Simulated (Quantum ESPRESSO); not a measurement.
**How volume moves the moments of FeS2 (Marcasite)**

Aim: follow moments and order energies of FeS2 (Marcasite) with volume.

Main program and level: Quantum ESPRESSO 7.5; PBE with U = 4.5 eV on Fe d (ortho-atomic projectors); plane waves with GBRV 1.5 PBE potentials, no spin-orbit coupling.

The database entry behind the starting cell differs from later determinations by our own check (an axis about 0.6 % short against later determinations), so it need not match the best structure at ambient conditions.

### 1. Set-up

It takes space group Pnnm (No. 58, orthorhombic). The conventional cell has a = 4.440 Å, b = 5.390 Å, c = 3.370 Å, α = 90.00°, β = 90.00°, γ = 90.00°. Nearest to Fe lie 6 S at 2.21 to 2.24 Å. S has 3 Fe at 2.21 to 2.24 Å and 1 S at 2.25 Å nearest. Farther neighbours and most contacts between anions are not listed.

The cell comes from the Crystallography Open Database.

### 2. Volume 0.92, ferro ++

All lengths scale alike; the factor is that of the volume. Atoms keep their fractional places. Seeded atoms are those given a starting moment.

Input file pw.in:

```
&CONTROL
  calculation = 'scf'
  prefix = 'pwscf'
  outdir = './tmp'
  pseudo_dir = './pseudo'
  disk_io = 'nowf'
  tprnfor = .true.
  tstress = .true.
/
&SYSTEM
  ibrav = 0
  celldm(1) = 8
  nat = 6
  ntyp = 2
  ecutwfc = 40
  ecutrho = 280
  nbnd = 42
  occupations = 'smearing'
  smearing = 'fd'
  degauss = 0.00367493
  nspin = 2
  starting_magnetization(1) = 0.25
  starting_magnetization(2) = 0
/
&ELECTRONS
  conv_thr = 1.2d-08
  electron_maxstep = 150
  mixing_beta = 0.3
/
ATOMIC_SPECIES
Fe     55.8450 fe_pbe_v1.5.uspp.F.UPF
S      32.0600 s_pbe_v1.4.uspp.F.UPF
CELL_PARAMETERS alat
   1.0200492149504    0.0000000000000    0.0000000000000
   0.0000000000000    1.2383029884201    0.0000000000000
   0.0000000000000    0.0000000000000    0.7742265437808
ATOMIC_POSITIONS crystal
Fe      0.0000000000    0.0000000000    0.0000000000
Fe      0.5000000000    0.5000000000    0.5000000000
S       0.2030000000    0.3750000000    0.0000000000
S       0.2970000000    0.8750000000    0.5000000000
S       0.7970000000    0.6250000000    0.0000000000
S       0.7030000000    0.1250000000    0.5000000000
K_POINTS automatic
6 6 6 0 0 0
HUBBARD {ortho-atomic}
U Fe-3d 4.5000
```

On the command line:

```console
$ OMP_NUM_THREADS=1 mpirun -n 2 pw.x -nk 2 -in pw.in > pw.out
```

The program printed:

```text
Program PWSCF v.7.5 starts

     Message from routine setup:
     using ibrav=0 with symmetry is DISCOURAGED, use correct ibrav instead

     K-points division:     npool     =       2
     Subspace diagonalization in iterative solution of the eigenvalue problem:

     bravais-lattice index     =            0
     lattice parameter (alat)  =       8.0000  a.u.
     unit-cell volume          =     500.7098 (a.u.)^3
     number of atoms/cell      =            6
     number of atomic types    =            2
     number of electrons       =        56.00
     number of Kohn-Sham states=           42
     kinetic-energy cutoff     =      40.0000  Ry
     charge density cutoff     =     280.0000  Ry
     scf convergence threshold =      1.2E-08
     mixing beta               =       0.3000
     number of iterations used =            8  plain     mixing
     Exchange-correlation=  SLA  PW   PBX  PBC
                           (   1   4   3   4   0   0   0)
     Hubbard projectors: ortho-atomic
     Hubbard parameters of DFT+U (Dudarev formulation) in eV:
     U(Fe-3d) =  4.5000

     Internal variables: lda_plus_u =T, lda_plus_u_kind = 0

     Internal variables: orbital_resolved =F, hub_pot_fix =F, apply_U = F

     celldm(1)=   8.000000  celldm(2)=   0.000000  celldm(3)=   0.000000
     celldm(4)=   0.000000  celldm(5)=   0.000000  celldm(6)=   0.000000

     crystal axes: (cart. coord. in units of alat)
               a(1) = (   1.020049   0.000000   0.000000 )
               a(2) = (   0.000000   1.238303   0.000000 )
               a(3) = (   0.000000   0.000000   0.774227 )

     reciprocal axes: (cart. coord. in units 2 pi/alat)
               b(1) = (  0.980345  0.000000  0.000000 )
               b(2) = (  0.000000  0.807557  0.000000 )
               b(3) = (  0.000000  0.000000  1.291612 )

     PseudoPot. # 1 for Fe read from file:
     fe_pbe_v1.5.uspp.F.UPF
     Pseudo is Ultrasoft + core correction, Zval = 16.0

     PseudoPot. # 2 for S  read from file:
     s_pbe_v1.4.uspp.F.UPF
     Pseudo is Ultrasoft + core correction, Zval =  6.0

     atomic species   valence    mass     pseudopotential
     Fe               16.00    55.84500     Fe( 1.00)
     S                 6.00    32.06000     S ( 1.00)

     Starting magnetic structure
     atomic species   magnetization
     Fe              0.250
     S               0.000

      8 Sym. Ops., with inversion, found ( 4 have fractional translation)

   Cartesian axes

     site n.     atom                  positions (alat units)
         1        Fe     tau(   1) = (   0.0000000   0.0000000   0.0000000  )
         2        Fe     tau(   2) = (   0.5100246   0.6191515   0.3871133  )
         3        S      tau(   3) = (   0.2070700   0.4643636   0.0000000  )
         4        S      tau(   4) = (   0.3029546   1.0835151   0.3871133  )
         5        S      tau(   5) = (   0.8129792   0.7739394   0.0000000  )
         6        S      tau(   6) = (   0.7170946   0.1547879   0.3871133  )

     number of k points=    64  Fermi-Dirac smearing, width (Ry)=  0.0037
                       cart. coord. in units 2pi/alat
        k(    1) = (   0.0000000   0.0000000   0.0000000), wk =   0.0046296
        k(    2) = (   0.0000000   0.0000000   0.2152686), wk =   0.0092593
        k(    3) = (   0.0000000   0.0000000   0.4305372), wk =   0.0092593
        k(    4) = (   0.0000000   0.0000000  -0.6458058), wk =   0.0046296
        k(    5) = (   0.0000000   0.1345928   0.0000000), wk =   0.0092593
        [... 59 further k-points ...]

     Dense  grid:    39663 G-vectors     FFT dimensions: (  48,  54,  36)

     Smooth grid:    17139 G-vectors     FFT dimensions: (  36,  40,  30)

     Check: negative core charge=   -0.000026
     Generating pointlists ...
     new r_m :   0.2097 (alat units)  1.6779 (a.u.) for type    1
     new r_m :   0.2097 (alat units)  1.6779 (a.u.) for type    2

     Initial potential from superposition of free atoms

     starting charge      53.9998, renormalised to      56.0000

     STARTING HUBBARD OCCUPATIONS:

     =================== HUBBARD OCCUPATIONS ===================
     ------------------------ ATOM    1 ------------------------
     Tr[ns(  1)] (up, down, total) =   5.00000  0.00000  5.00000
     Atomic magnetic moment for atom   1 =   5.00000
     [... lines left out ...]
     ------------------------ ATOM    2 ------------------------
     Tr[ns(  2)] (up, down, total) =   5.00000  0.00000  5.00000
     Atomic magnetic moment for atom   2 =   5.00000
     [... lines left out ...]
     Number of occupied Hubbard levels =   10.0000

     Atomic wfc used for Hubbard projectors are orthogonalized

     Starting wfcs are   42 randomized atomic wfcs

     Self-consistent Calculation

     iteration #  1     ecut=    40.00 Ry     beta= 0.30
     Davidson diagonalization with overlap
     ethr =  1.00E-02,  avg # of iterations =  6.3

     =================== HUBBARD OCCUPATIONS ===================
     ------------------------ ATOM    1 ------------------------
     Tr[ns(  1)] (up, down, total) =   4.72662  0.90464  5.63126
     Atomic magnetic moment for atom   1 =   3.82199
     [... lines left out ...]
     ------------------------ ATOM    2 ------------------------
     Tr[ns(  2)] (up, down, total) =   4.72662  0.90464  5.63126
     Atomic magnetic moment for atom   2 =   3.82199
     [... lines left out ...]
     Number of occupied Hubbard levels =   11.2625

     total energy              =    -596.10334680 Ry
     estimated scf accuracy    <       0.92407914 Ry

     total magnetization       =     7.40 Bohr mag/cell
     absolute magnetization    =     8.02 Bohr mag/cell

     iteration #  2     ecut=    40.00 Ry     beta= 0.30
     Davidson diagonalization with overlap
     ethr =  1.65E-03,  avg # of iterations =  2.1

     total energy              =    -596.33873646 Ry
     estimated scf accuracy    <       2.10267457 Ry

     total magnetization       =     3.76 Bohr mag/cell
     absolute magnetization    =     5.17 Bohr mag/cell

     [... further iterations left out ...]

     iteration # 26     ecut=    40.00 Ry     beta= 0.30
     Davidson diagonalization with overlap
     ethr =  1.55E-10,  avg # of iterations =  3.4

     total energy              =    -596.60968427 Ry
     estimated scf accuracy    <       0.00000002 Ry

     total magnetization       =     3.67 Bohr mag/cell
     absolute magnetization    =     4.22 Bohr mag/cell

     iteration # 27     ecut=    40.00 Ry     beta= 0.30
     Davidson diagonalization with overlap
     ethr =  3.23E-11,  avg # of iterations =  2.2

     Magnetic moment per site  (integrated on atomic sphere of radius R)
     atom   1 (R=0.210)  charge= 13.8630  magn=  1.8365
     atom   2 (R=0.210)  charge= 13.8630  magn=  1.8365
     atom   3 (R=0.210)  charge=  3.4647  magn= -0.0385
     atom   4 (R=0.210)  charge=  3.4647  magn= -0.0385
     atom   5 (R=0.210)  charge=  3.4647  magn= -0.0385
     atom   6 (R=0.210)  charge=  3.4647  magn= -0.0385

     End of self-consistent calculation

     =================== HUBBARD OCCUPATIONS ===================
     ------------------------ ATOM    1 ------------------------
     Tr[ns(  1)] (up, down, total) =   4.29388  2.33862  6.63250
     Atomic magnetic moment for atom   1 =   1.95526
     [... lines left out ...]
     ------------------------ ATOM    2 ------------------------
     Tr[ns(  2)] (up, down, total) =   4.29388  2.33862  6.63250
     Atomic magnetic moment for atom   2 =   1.95526
     [... lines left out ...]
     Number of occupied Hubbard levels =   13.2650

     Number of k-points >= 100: set verbosity='high' to print the bands.

     the Fermi energy is    15.2104 ev

!    total energy              =    -596.60968443 Ry
     estimated scf accuracy    <          7.5E-09 Ry
     smearing contrib. (-TS)   =      -0.00096372 Ry
     internal energy E=F+TS    =    -596.60872071 Ry

     The total energy is F=E-TS. E is the sum of the following terms:
     one-electron contribution =    -321.88137142 Ry
     hartree contribution      =     194.41663821 Ry
     xc contribution           =     -93.30237440 Ry
     ewald contribution        =    -376.27437632 Ry
     Hubbard energy            =       0.43276321 Ry

     total magnetization       =     3.67 Bohr mag/cell
     absolute magnetization    =     4.22 Bohr mag/cell

     convergence has been achieved in  27 iterations

     Forces acting on atoms (cartesian axes, Ry/au):

     atom    1 type  1   force =     0.00000000    0.00000000    0.00000000
     atom    2 type  1   force =     0.00000000    0.00000000    0.00000000
     atom    3 type  2   force =    -0.07125743    0.00625998   -0.00000000
     atom    4 type  2   force =     0.07125743    0.00625998    0.00000000
     atom    5 type  2   force =     0.07125743   -0.00625998    0.00000000
     atom    6 type  2   force =    -0.07125743   -0.00625998    0.00000000

     Total force =     0.143064     Total SCF correction =     0.000028

     Computing stress (Cartesian axis) and pressure

          total   stress  (Ry/bohr**3)                   (kbar)     P=      408.04
   0.00275464   0.00000000   0.00000000          405.22        0.00        0.00
   0.00000000   0.00260246   0.00000000            0.00      382.84        0.00
   0.00000000   0.00000000   0.00296439            0.00        0.00      436.08

=------------------------------------------------------------------------------=
   JOB DONE.
=------------------------------------------------------------------------------=
```

Elapsed: 2.6 min, on 2 MPI ranks of Intel Xeon 6975P-C (Granite Rapids), shared host; peak memory 0.5 GiB; 5.3 min of CPU time.

Spin moment in the atom's sphere by atom:

| atom | spin moment in the atom's sphere (μB) |
| --- | --- |
| Fe1 | 1.84 |
| Fe2 | 1.84 |
| S3 | -0.04 |
| S4 | -0.04 |
| S5 | -0.04 |
| S6 | -0.04 |

Read from the output:

```
smearing term TS       : 0.01311 eV
pressure               : 40.80 GPa
magnetization          : 3.666 μB
absolute magnetization : 4.217 μB
final state            : ferromagnetic
```

### 3. Volume 0.92, antiferro +-

Edit pw.in of step 2 so:

```diff
@@ -13,6 +13,6 @@
   nat = 6
-  ntyp = 2
+  ntyp = 3
   ecutwfc = 40
   ecutrho = 280
-  nbnd = 42
+  nbnd = 38
   occupations = 'smearing'
@@ -22,3 +22,4 @@
   starting_magnetization(1) = 0.25
-  starting_magnetization(2) = 0
+  starting_magnetization(2) = -0.25
+  starting_magnetization(3) = 0
 /
@@ -30,3 +31,4 @@
 ATOMIC_SPECIES
-Fe     55.8450 fe_pbe_v1.5.uspp.F.UPF
+Fe1    55.8450 fe_pbe_v1.5.uspp.F.UPF
+Fe2    55.8450 fe_pbe_v1.5.uspp.F.UPF
 S      32.0600 s_pbe_v1.4.uspp.F.UPF
@@ -37,4 +39,4 @@
 ATOMIC_POSITIONS crystal
-Fe      0.0000000000    0.0000000000    0.0000000000
-Fe      0.5000000000    0.5000000000    0.5000000000
+Fe1     0.0000000000    0.0000000000    0.0000000000
+Fe2     0.5000000000    0.5000000000    0.5000000000
 S       0.2030000000    0.3750000000    0.0000000000
@@ -46,2 +48,3 @@
 HUBBARD {ortho-atomic}
-U Fe-3d 4.5000
+U Fe1-3d 4.5000
+U Fe2-3d 4.5000
```

The program printed:

```text
     [... lines left out ...]
Program PWSCF v.7.5 starts
     [... lines left out ...]
     number of atoms/cell      =            6
     [... lines left out ...]
     number of electrons       =        56.00
     number of Kohn-Sham states=           38
     kinetic-energy cutoff     =      40.0000  Ry
     charge density cutoff     =     280.0000  Ry
     scf convergence threshold =      1.2E-08
     [... lines left out ...]
      4 Sym. Ops., with inversion, found
     [... lines left out ...]
     number of k points=    80  Fermi-Dirac smearing, width (Ry)=  0.0037
     [... lines left out ...]
     iteration # 81     ecut=    40.00 Ry     beta= 0.30
     [... lines left out ...]
[key lines of the parts left out:]
total energy              =    -596.60522216 Ry
total magnetization       =     0.01 Bohr mag/cell
```

The job ended after 7.9 min (2 MPI ranks; peak memory 0.54 GiB).

Residual by cycle:

cycle, log10 residual and a bar from the least value:
```
        1        1.1 ##############################
        8       -1.1 ################
       15       -2.3 ########
       23       -3.2 #
       30       -3.2 #
       37       -3.3 #
       44       -3.4 
       51       -3.3 #
       58       -3.3 #
       66       -3.3 #
       73       -3.3 #
       80       -3.4
```

The run was cut off at its time limit.

After 80 cycles the residual stands at 4.0e-4.

(Continued in part 2 of 2.)

[Logs and program files are shortened in this print: banners, set-up blocks, solver, clock and traceback lines can be left out without a mark of their own.]

[Logs are printed without paths, hosts, clocks, repeated set-up lines and the standing remarks that a program may print on its own settings, such as how far it seeks lower states.]

[Hosts, paths, dates, database ids (printed as entryN), source tags and the programs' standing remarks are cut or masked in the printed files.]

[Where a cell is said to come from a database of computed structures, the database is the Materials Project.]
